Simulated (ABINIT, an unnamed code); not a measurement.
**TlBr (Pm-3m): Raman and infrared activity**

Wanted: vibrational spectra of TlBr (Pm-3m) from linear and non-linear response.

Calculated with ABINIT 10.8.3; DFT LDA, scalar-relativistic, plane waves, HGH norm-conserving pseudopotentials.

## 1. Set-up

Symmetry: Pm-3m, No. 221, cubic system. Conventional cell: a = 3.839 Å, b = 3.839 Å, c = 3.839 Å, α = 90.00°, β = 90.00°, γ = 90.00°. Tl has 8 Br at 3.32 Å nearest. Nearest to Br lie 8 Tl at 3.32 Å. Farther neighbours and most contacts between anions are not listed.

## 2. Relaxation

The harmonic expansion needs vanishing forces, and a free crystal bears no stress, so cell and atoms are brought to rest. Stress is more sensitive to the basis than forces are: the last 3 Ha under the cutoff are smoothed with ecutsm, and the cutoff is raised above that of the later runs.

The starting cell comes from a relaxation made beforehand in the unnamed code (LDA, PseudoDojo NC).

relax.abi

```
# relaxation
ionmov 2
optcell 2
dilatmx 1.08
ntime 40
tolmxf 1.0d-05
tolvrs 1.0d-14
prtwf 0
prtden 0
chksymtnons 0

# basis, mesh and filling
ecut 26.0
ecutsm 3.0
ixc 7
ngkpt 6 6 6
nshiftk 1
shiftk 0.0 0.0 0.0
istwfk *1
occopt 1
nband 5
nstep 100
diemac 9.0
prtebands 0
prtgsr 0

# cell and atoms
acell 7.254400656 7.254400656 7.254400656
rprim 
    1.0 0.0 0.0
    0.0 1.0 0.0
    0.0 0.0 1.0
ntypat 2
znucl 81 35
natom 2
typat 1 2
xred 
    0.0 0.0 0.0
    0.5 0.5 0.5
pp_dirpath "./pseudo"
pseudos "Tl.hgh, Br.hgh"
```

Command:

```
OMP_NUM_THREADS=1 mpirun -n 2 abinit relax.abi > relax.log
```

Numbers of over 12 decimals in the logs are rounded to 6 here.

relax.abo, the main output file:

```text
[banners, grids, parts of the stress and lines that vanish by symmetry left out]
- input  file    -> relax.abi
- output file    -> relax.abo
- root for input  files -> relaxi
[...]
Symmetries : space group Pm -3 m (#221); Bravais cP (primitive cubic)
[...]
mpw =        3112          nfft =       46656          nkpt =          20
[...]
== DATASET  1 ==================================================================
[...]
cutoff_energies: {ecut:  26.0, pawecutdg:  -1.0, }
[...]
Exchange-correlation functional for the present dataset will be:
  LDA: Perdew-Wang 92 LSD fit to Ceperley-Alder data - ixc=7
[...]
ETOT  1  -15.632401895470    -1.563E+01 2.991E-02 2.855E+02
 ETOT  2  -15.690284130566    -5.788E-02 7.568E-06 3.953E+01
 ETOT  3  -15.698861924968    -8.578E-03 1.598E-04 3.742E-01
 ETOT  4  -15.698930556595    -6.863E-05 1.032E-06 2.261E-02
 ETOT  5  -15.698934227767    -3.671E-06 1.339E-07 5.924E-05
[...]
At SCF step   10       vres2   =  2.30E-15 < tolvrs=  1.00E-14 =>converged.
[...]
sigma(1 1)=  2.71028987E-05  sigma(3 2)=  0.00000000E+00
  sigma(2 2)=  2.71028987E-05  sigma(3 1)=  0.00000000E+00
  sigma(3 3)=  2.71028987E-05  sigma(2 1)=  0.00000000E+00
[...]
convergence: {deltae: -1.954E-13, res2:  2.302E-15, residm:  1.076E-17, diffor: null, }
etotal    :  -1.56989342E+01
[...]
ETOT  1  -15.698947135230    -1.570E+01 1.767E-07 6.218E-02
[...]
At SCF step    8       vres2   =  1.25E-15 < tolvrs=  1.00E-14 =>converged.
[...]
sigma(1 1)=  2.47358480E-05  sigma(3 2)=  0.00000000E+00
  sigma(2 2)=  2.47358480E-05  sigma(3 1)=  0.00000000E+00
  sigma(3 3)=  2.47358480E-05  sigma(2 1)=  0.00000000E+00
[...]
convergence: {deltae:  5.187E-13, res2:  1.246E-15, residm:  4.792E-19, diffor: null, }
etotal    :  -1.56989584E+01
[...]
ETOT  1  -15.698001677036    -1.570E+01 4.520E-03 6.098E+00
[...]
At SCF step    9       vres2   =  7.03E-16 < tolvrs=  1.00E-14 =>converged.
[...]
sigma(1 1)= -1.20345018E-06  sigma(3 2)=  0.00000000E+00
  sigma(2 2)= -1.20345018E-06  sigma(3 1)=  0.00000000E+00
  sigma(3 3)= -1.20345018E-06  sigma(2 1)=  0.00000000E+00
[...]
convergence: {deltae:  4.974E-14, res2:  7.034E-16, residm:  8.605E-19, diffor: null, }
etotal    :  -1.56990717E+01
[...]
ETOT  1  -15.699069646759    -1.570E+01 9.786E-11 1.304E-02
[...]
ETOT  7  -15.699071960922    -2.416E-13 7.372E-18 3.138E-14
 ETOT  8  -15.699071960922    -1.830E-13 2.680E-20 2.279E-16
 At SCF step    8       vres2   =  2.28E-16 < tolvrs=  1.00E-14 =>converged.
[...]
sigma(1 1)=  4.78376877E-08  sigma(3 2)=  0.00000000E+00
  sigma(2 2)=  4.78376877E-08  sigma(3 1)=  0.00000000E+00
  sigma(3 3)=  4.78376877E-08  sigma(2 1)=  0.00000000E+00
[...]
convergence: {deltae: -1.830E-13, res2:  2.279E-16, residm:  2.680E-20, diffor: null, }
etotal    :  -1.56990720E+01
[...]
At Broyd/MD step   4, gradients are converged :
[...]
sigma(1 1)=  4.78376877E-08  sigma(3 2)=  0.00000000E+00
  sigma(2 2)=  4.78376877E-08  sigma(3 1)=  0.00000000E+00
  sigma(3 3)=  4.78376877E-08  sigma(2 1)=  0.00000000E+00
[...]
- sigma(1 1)=  1.40743336E-03  sigma(3 2)=  0.00000000E+00
- sigma(2 2)=  1.40743336E-03  sigma(3 1)=  0.00000000E+00
- sigma(3 3)=  1.40743336E-03  sigma(2 1)=  0.00000000E+00
[...]
fcart     -0.0000000000E+00 -0.0000000000E+00 -0.0000000000E+00
           strten      4.7837687678E-08  4.7837687677E-08  4.7837687676E-08
================================================================================

[key lines of the parts left out:]
pressure_GPa:  -1.4074E-03
Total energy (etotal) [Ha]= -1.56990719609219E+01
```

The job ended after 21 s (2 MPI ranks of Arm Neoverse N1, shared host; 42 s of CPU time).

Relaxation path:

```tsv
step	energy less that of the first step (eV)	largest force (eV/Å)	volume (Å³)
1	0.0000	0.0000	56.57
2	-0.0007	0.0000	56.43
3	-0.0037	0.0000	55.05
4	-0.0037	0.0000	55.11
```

```tsv
conventional cell, symmetrised	before	after	change
a (Å)	3.839	3.805	-0.9 %
b (Å)	3.839	3.805	-0.9 %
c (Å)	3.839	3.805	-0.9 %
volume (Å³/atom)	28.29	27.55	-2.6 %
```

The relaxed structure:

```
Tl Br
1.0
     3.80545    0.00000    0.00000
     0.00000    3.80545    0.00000
     0.00000    0.00000    3.80545
Tl Br
1 1
Direct
  0.00000 0.00000 0.00000
  0.50000 0.50000 0.50000
```

Read from the output:

```yaml
volume_per_atom: 27.55 Å³
pressure: -0.001407 GPa
```

The volume changes by -2.6 % from the cell with which this run began.

## 3. Ground state

The response is built on these wavefunctions, so the potential is converged far more tightly than an energy would need. The mesh is shifted off Γ, since shifted meshes converge sums over the zone faster.

gs.abi

```
# ground state
tolvrs 1.0d-16
prtden 1
prtwf 1

# basis, mesh and filling
ecut 20.0
ixc 7
ngkpt 6 6 6
nshiftk 1
shiftk 0.5 0.5 0.5
istwfk *1
occopt 1
nband 5
nstep 100
diemac 9.0
prtebands 0
prtgsr 0

# cell and atoms
acell 7.191256886 7.191256886 7.191256886
rprim 
    1.0 0.0 0.0
    0.0 1.0 0.0
    0.0 0.0 1.0
ntypat 2
znucl 81 35
natom 2
typat 1 2
xred 
    0.0 0.0 0.0
    0.5 0.5 0.5
pp_dirpath "./pseudo"
pseudos "Tl.hgh, Br.hgh"
```

Command:

```
OMP_NUM_THREADS=1 mpirun -n 2 abinit gs.abi > gs.log
```

gs.abo, the main output file:

```text
[banners, grids, parts of the stress and lines that vanish by symmetry left out]
- input  file    -> gs.abi
- output file    -> gs.abo
- root for input  files -> gsi
[...]
Symmetries : space group Pm -3 m (#221); Bravais cP (primitive cubic)
[...]
mpw =        1597          nfft =       27000          nkpt =          10
[...]
== DATASET  1 ==================================================================
[...]
cutoff_energies: {ecut:  20.0, pawecutdg:  -1.0, }
[...]
Exchange-correlation functional for the present dataset will be:
  LDA: Perdew-Wang 92 LSD fit to Ceperley-Alder data - ixc=7
[...]
ETOT  1  -15.630073625899    -1.563E+01 2.883E-02 1.457E+02
 ETOT  2  -15.689361736529    -5.929E-02 7.326E-07 1.558E+01
 ETOT  3  -15.695048778713    -5.687E-03 1.157E-04 2.495E-01
 ETOT  4  -15.695131128455    -8.235E-05 1.545E-06 1.704E-02
 ETOT  5  -15.695136207806    -5.079E-06 1.435E-07 3.724E-05
[...]
ETOT 10  -15.695136215070     3.766E-13 1.028E-18 7.614E-16
 ETOT 11  -15.695136215070    -3.535E-13 4.537E-21 1.213E-17
 At SCF step   11       vres2   =  1.21E-17 < tolvrs=  1.00E-16 =>converged.
[...]
sigma(1 1)=  5.45438063E-05  sigma(3 2)=  0.00000000E+00
  sigma(2 2)=  5.45438063E-05  sigma(3 1)=  0.00000000E+00
  sigma(3 3)=  5.45438063E-05  sigma(2 1)=  0.00000000E+00
[...]
convergence: {deltae: -3.535E-13, res2:  1.213E-17, residm:  4.537E-21, diffor: null, }
etotal    :  -1.56951362E+01
[...]
sigma(1 1)=  5.45438063E-05  sigma(3 2)=  0.00000000E+00
  sigma(2 2)=  5.45438063E-05  sigma(3 1)=  0.00000000E+00
  sigma(3 3)=  5.45438063E-05  sigma(2 1)=  0.00000000E+00
[...]
- sigma(1 1)=  1.60473419E+00  sigma(3 2)=  0.00000000E+00
- sigma(2 2)=  1.60473419E+00  sigma(3 1)=  0.00000000E+00
- sigma(3 3)=  1.60473419E+00  sigma(2 1)=  0.00000000E+00
[...]
fcart     -0.0000000000E+00 -0.0000000000E+00 -0.0000000000E+00
           strten      5.4543806330E-05  5.4543806330E-05  5.4543806330E-05
================================================================================

[key lines of the parts left out:]
pressure_GPa:  -1.6047E+00
```

Elapsed: 2.8 s, on 2 MPI ranks; 5.5 s of CPU time.

Numbers from this step:

```yaml
pressure: -1.605 GPa
```

The cell stands at -1.6 GPa: the relaxation ran with a smoothed and higher cutoff and on another k mesh.

## 4. The gap at rest

Empty bands on the ground state's density check that the gap assumed so far is there in this cell.

gap.abi

```
# empty bands on the ground state's density
iscf -2
getden_filepath "gso_DEN"
tolwfr 1.0d-12
nbdbuf 2
prtwf 0

# basis, mesh and filling
ecut 20.0
ixc 7
ngkpt 8 8 8
nshiftk 1
shiftk 0.0 0.0 0.0
istwfk *1
occopt 1
nband 9
nstep 100
diemac 9.0
prtebands 0
prtgsr 0

# cell and atoms
acell 7.191256886 7.191256886 7.191256886
rprim 
    1.0 0.0 0.0
    0.0 1.0 0.0
    0.0 0.0 1.0
ntypat 2
znucl 81 35
natom 2
typat 1 2
xred 
    0.0 0.0 0.0
    0.5 0.5 0.5
pp_dirpath "./pseudo"
pseudos "Tl.hgh, Br.hgh"
```

Command:

```
OMP_NUM_THREADS=1 mpirun -n 2 abinit gap.abi > gap.log
```

gap.abo, the main output file:

```text
[banners, grids, parts of the stress and lines that vanish by symmetry left out]
- input  file    -> gap.abi
- output file    -> gap.abo
- root for input  files -> gapi
[...]
Symmetries : space group Pm -3 m (#221); Bravais cP (primitive cubic)
[...]
mpw =        1622          nfft =       27000          nkpt =          35
[...]
== DATASET  1 ==================================================================
[...]
cutoff_energies: {ecut:  20.0, pawecutdg:  -1.0, }
[...]
Exchange-correlation functional for the present dataset will be:
  LDA: Perdew-Wang 92 LSD fit to Ceperley-Alder data - ixc=7
[...]
-outvars: echo values of variables after computation
            acell      7.1912568860E+00  7.1912568860E+00  7.1912568860E+00 Bohr
================================================================================
```

Run time: 5.2 s. Hardware: 2 MPI ranks; 10 s of CPU time.

Read from the output:

```yaml
gap_on_the_k_mesh: 1.171 eV
```

In this cell the gap on the mesh is 1.2 eV, direct, so fixed occupations hold.

## 5. Linear response at Γ

The derivative of the wavefunctions by k comes first, since the response to a field is built on it; then the field and the displacements that symmetry doesn't supply are solved at q = 0. By the 2n+1 theorem the first-order wavefunctions also give third derivatives: Raman tensors and the non-linear susceptibility.

It reads the wavefunctions written in step 3.

dfpt_gamma.abi

```
ndtset 3

# common to the responses
getwfk_filepath "gso_WFK"
kptopt 2
nqpt 1
qpt 0.0 0.0 0.0
asr 0
chneut 0

# d/dk
rfelfd1 2
rfdir1 1 1 1
iscf1 -3
tolwfr1 1.0d-20

# displacements, field
rfphon2 1
rfatpol2 1 2
rfdir2 1 1 1
rfelfd2 3
getddk2 1
tolvrs2 1.0d-10
prepanl2 1
prtden2 1

# third order
optdriver3 5
getden_filepath3 "gso_DEN"
get1den3 2
get1wf3 2
getddk3 1
d3e_pert1_elfd3 1
d3e_pert1_phon3 1
d3e_pert1_atpol3 1 2
d3e_pert1_dir3 1 1 1
d3e_pert2_elfd3 1
d3e_pert2_dir3 1 1 1
d3e_pert3_elfd3 1
d3e_pert3_dir3 1 1 1
usepead3 1
tolvrs3 1.0d-10

# basis, mesh and filling
ecut 20.0
ixc 7
ngkpt 6 6 6
nshiftk 1
shiftk 0.5 0.5 0.5
istwfk *1
occopt 1
nband 5
nstep 100
diemac 9.0
prtebands 0
prtgsr 0

# cell and atoms
acell 7.191256886 7.191256886 7.191256886
rprim 
    1.0 0.0 0.0
    0.0 1.0 0.0
    0.0 0.0 1.0
ntypat 2
znucl 81 35
natom 2
typat 1 2
xred 
    0.0 0.0 0.0
    0.5 0.5 0.5
pp_dirpath "./pseudo"
pseudos "Tl.hgh, Br.hgh"
```

Command:

```
OMP_NUM_THREADS=1 mpirun -n 2 abinit dfpt_gamma.abi > dfpt_gamma.log
```

dfpt_gamma.abo, the main output file:

```text
[banners, grids, parts of the stress and lines that vanish by symmetry left out]
- input  file    -> dfpt_gamma.abi
- output file    -> dfpt_gamma.abo
- root for input  files -> dfpt_gammai
[...]
DATASET    1 : space group Pm -3 m (#221); Bravais cP (primitive cubic)
[...]
nfft =       27000          nkpt =         108
[...]
DATASET    2 : space group Pm -3 m (#221); Bravais cP (primitive cubic)
[...]
nfft =       27000          nkpt =         108
[...]
DATASET    3 : space group Pm -3 m (#221); Bravais cP (primitive cubic)
[...]
mpw =        1597          nfft =       27000          nkpt =         108
[...]
== DATASET  1 ==================================================================
[...]
cutoff_energies: {ecut:  20.0, pawecutdg:  -1.0, }
[...]
Exchange-correlation functional for the present dataset will be:
  LDA: Perdew-Wang 92 LSD fit to Ceperley-Alder data - ixc=7
[...]
- 35.00000   7.00000     10605                znucl, zion, pspdat
[...]
Perturbation : derivative vs k along direction   1
[...]
-ETOT  1  -8.409425     -8.409E+00 6.347E-02 0.000E+00
 ETOT  2  -8.415547     -6.122E-03 2.254E-04 0.000E+00
 ETOT  3  -8.415560     -1.399E-05 9.800E-07 0.000E+00
 ETOT  4  -8.415561     -7.568E-08 7.173E-09 0.000E+00
 ETOT  5  -8.415561     -4.920E-10 4.404E-11 0.000E+00
[...]
At SCF step   10   max residual=  9.49E-21 < tolwfr=  1.00E-20 =>converged.
[...]
Perturbation : derivative vs k along direction   2
[...]
-ETOT  1  -8.409485     -8.409E+00 6.347E-02 0.000E+00
[...]
At SCF step   10   max residual=  9.49E-21 < tolwfr=  1.00E-20 =>converged.
[...]
Perturbation : derivative vs k along direction   3
[...]
-ETOT  1  -8.409425     -8.409E+00 6.347E-02 0.000E+00
[...]
At SCF step   10   max residual=  9.49E-21 < tolwfr=  1.00E-20 =>converged.
[...]
1        1       2.0478881232   -0.0000000000
     1        2       0.0000000000    0.0000000000
     1        3       0.0000000000    0.0000000000
     2        1       0.0000000000    0.0000000000
     2        2       2.0478881232   -0.0000000000
     2        3       0.0000000000    0.0000000000
     3        1       0.0000000000    0.0000000000
     3        2       0.0000000000    0.0000000000
     3        3       2.0478881232   -0.0000000000
[...]
== DATASET  2 ==================================================================
[...]
cutoff_energies: {ecut:  20.0, pawecutdg:  -1.0, }
[...]
Exchange-correlation functional for the present dataset will be:
  LDA: Perdew-Wang 92 LSD fit to Ceperley-Alder data - ixc=7
[...]
Perturbation : displacement of atom   1   along direction   1
[...]
-ETOT  1   2.306853     -2.178E+01 1.590E-01 4.372E+03
[...]
At SCF step    8       vres2   =  1.62E-11 < tolvrs=  1.00E-10 =>converged.
[...]
Perturbation : displacement of atom   2   along direction   1
[...]
-ETOT  1   133.50987145252     -3.013E+02 1.038E+00 2.078E+05
[...]
At SCF step    9       vres2   =  3.58E-12 < tolvrs=  1.00E-10 =>converged.
[...]
Perturbation : homogeneous electric field along direction   1
[...]
-ETOT  1  -143.72281321564     -1.437E+02 1.549E+00 5.702E+03
[...]
At SCF step    8       vres2   =  6.96E-11 < tolvrs=  1.00E-10 =>converged.
[...]
Perturbation : homogeneous electric field along direction   2
[...]
-ETOT  1  -143.72334813294     -1.437E+02 1.549E+00 5.702E+03
[...]
At SCF step    8       vres2   =  7.16E-11 < tolvrs=  1.00E-10 =>converged.
[...]
Perturbation : homogeneous electric field along direction   3
[...]
-ETOT  1  -143.72281330012     -1.437E+02 1.549E+00 5.702E+03
[...]
ETOT  7  -148.64288954430     -1.140E-09 3.471E-12 2.068E-08
 ETOT  8  -148.64288954432     -1.424E-11 3.179E-14 6.965E-11
 At SCF step    8       vres2   =  6.96E-11 < tolvrs=  1.00E-10 =>converged.
[...]
Dielectric tensor, in cartesian coordinates,
[...]
1    4   1    4         7.5794480915        -0.0000000000
   1    4   2    4        -0.0000000000        -0.0000000000
   1    4   3    4        -0.0000000000        -0.0000000000
   2    4   1    4        -0.0000000000        -0.0000000000
   2    4   2    4         7.5794480915        -0.0000000000
   2    4   3    4        -0.0000000000        -0.0000000000
   3    4   1    4        -0.0000000000        -0.0000000000
   3    4   2    4        -0.0000000000        -0.0000000000
   3    4   3    4         7.5794480915        -0.0000000000
  Effective charges, in cartesian coordinates,
[...]
1    1   1    4         2.3504197701         0.0000000000
   2    1   1    4         0.0000000000         0.0000000000
   3    1   1    4         0.0000000000         0.0000000000
   1    2   1    4        -2.3493549765         0.0000000000
   2    2   1    4         0.0000000000         0.0000000000
[...]
Effective charges, in cartesian coordinates,
[...]
2    4   1    2         0.0000000000         0.0000000000
   3    4   1    2         0.0000000000         0.0000000000
   1    4   2    2         0.0000000000         0.0000000000
   2    4   2    2        -2.3493548586         0.0000000000
   3    4   2    2         0.0000000000         0.0000000000
   1    4   3    2         0.0000000000         0.0000000000
   2    4   3    2         0.0000000000         0.0000000000
   3    4   3    2        -2.3493548586         0.0000000000
  Phonon wavevector (reduced coordinates) :  0.00000  0.00000  0.00000
 Phonon energies in Hartree :
[...]
Phonon frequencies in cm-1    :
-  1.093261E+00  1.093261E+00  1.093261E+00  2.859416E+01  2.859416E+01
-  2.859416E+01
  Phonon at Gamma, with non-analyticity in the
[...]
Phonon energies in Hartree :
[...]
Phonon frequencies in cm-1    :
-  1.093261E+00  1.093261E+00  1.095429E+00  2.859416E+01  2.859416E+01
-  1.101793E+02
  Phonon at Gamma, with non-analyticity in the
[...]
Phonon energies in Hartree :
[...]
Phonon frequencies in cm-1    :
-  1.093261E+00  1.093261E+00  1.095429E+00  2.859416E+01  2.859416E+01
-  1.101793E+02
  Phonon at Gamma, with non-analyticity in the
[...]
Phonon energies in Hartree :
[...]
Phonon frequencies in cm-1    :
-  1.093261E+00  1.093261E+00  1.095429E+00  2.859416E+01  2.859416E+01
-  1.101793E+02
[...]
== DATASET  3 ==================================================================
[...]
cutoff_energies: {ecut:  20.0, pawecutdg:  -1.0, }
[...]
Exchange-correlation functional for the present dataset will be:
  LDA: Perdew-Wang 92 LSD fit to Ceperley-Alder data - ixc=7
[...]
1          1       -0.000000000       -0.000000000       -0.000000000
[...]
1          2       -0.000000000       -0.000000000       -0.000000000
[...]
1          3       -0.000000000       -0.000000000       -0.000000000
[...]
2          1       -0.000000000       -0.000000000       -0.000000000
[...]
2          2       -0.000000000       -0.000000000       -0.000000000
[...]
2          3       -0.000000000       -0.000000000       -0.000000000
[...]
strten2     0.0000000000E+00  0.0000000000E+00  0.0000000000E+00
           strten3     0.0000000000E+00  0.0000000000E+00  0.0000000000E+00
================================================================================
```

The job ended after 2.2 min (2 MPI ranks).

Read from the output:

| Item | Value |
| --- | --- |
| miss of the charge sum rule | 0.001065 e |
| largest acoustic frequency at the zone centre before the sum rule | 1.09 cm⁻¹ |
| highest optical zone-centre mode (no LO-TO term) | 28.59 cm⁻¹ |
| lowest optical zone-centre mode | 28.59 cm⁻¹ |
| mean high-frequency dielectric constant | 7.579 |
| largest Born charge in size (third of the trace) | 2.350 e |

Born charge (rows field, columns displacement), before the sum rule (e), principal values of the symmetric part by kind of site:

```tsv
atom	atoms with these values	low	middle	high	mean
Tl1	1	2.35	2.35	2.35	2.35
Br2	1	-2.35	-2.35	-2.35	-2.35
```

In full for Br2:

```
-2.35  0.00  0.00
 0.00 -2.35  0.00
 0.00  0.00 -2.35
```

High-frequency dielectric tensor:

```
7.58 0.00 0.00
0.00 7.58 0.00
0.00 0.00 7.58
```

The acoustic modes at Γ come out as far as 1.1 cm⁻¹ from zero, where they should vanish, a small numerical error; the Born charges miss their sum rule by 0.0011 e, which is good.

(Part 1 of 3 ends here.)

[Host names and launcher messages were left out of these logs when they were recorded.]

[Logs are printed without paths, hosts, clocks, repeated set-up lines and the standing remarks that a program may print on its own settings, such as how far it seeks lower states.]

[Hosts, paths, dates, database ids (printed as entryN), source tags and the programs' standing remarks are cut or masked in the printed files.]
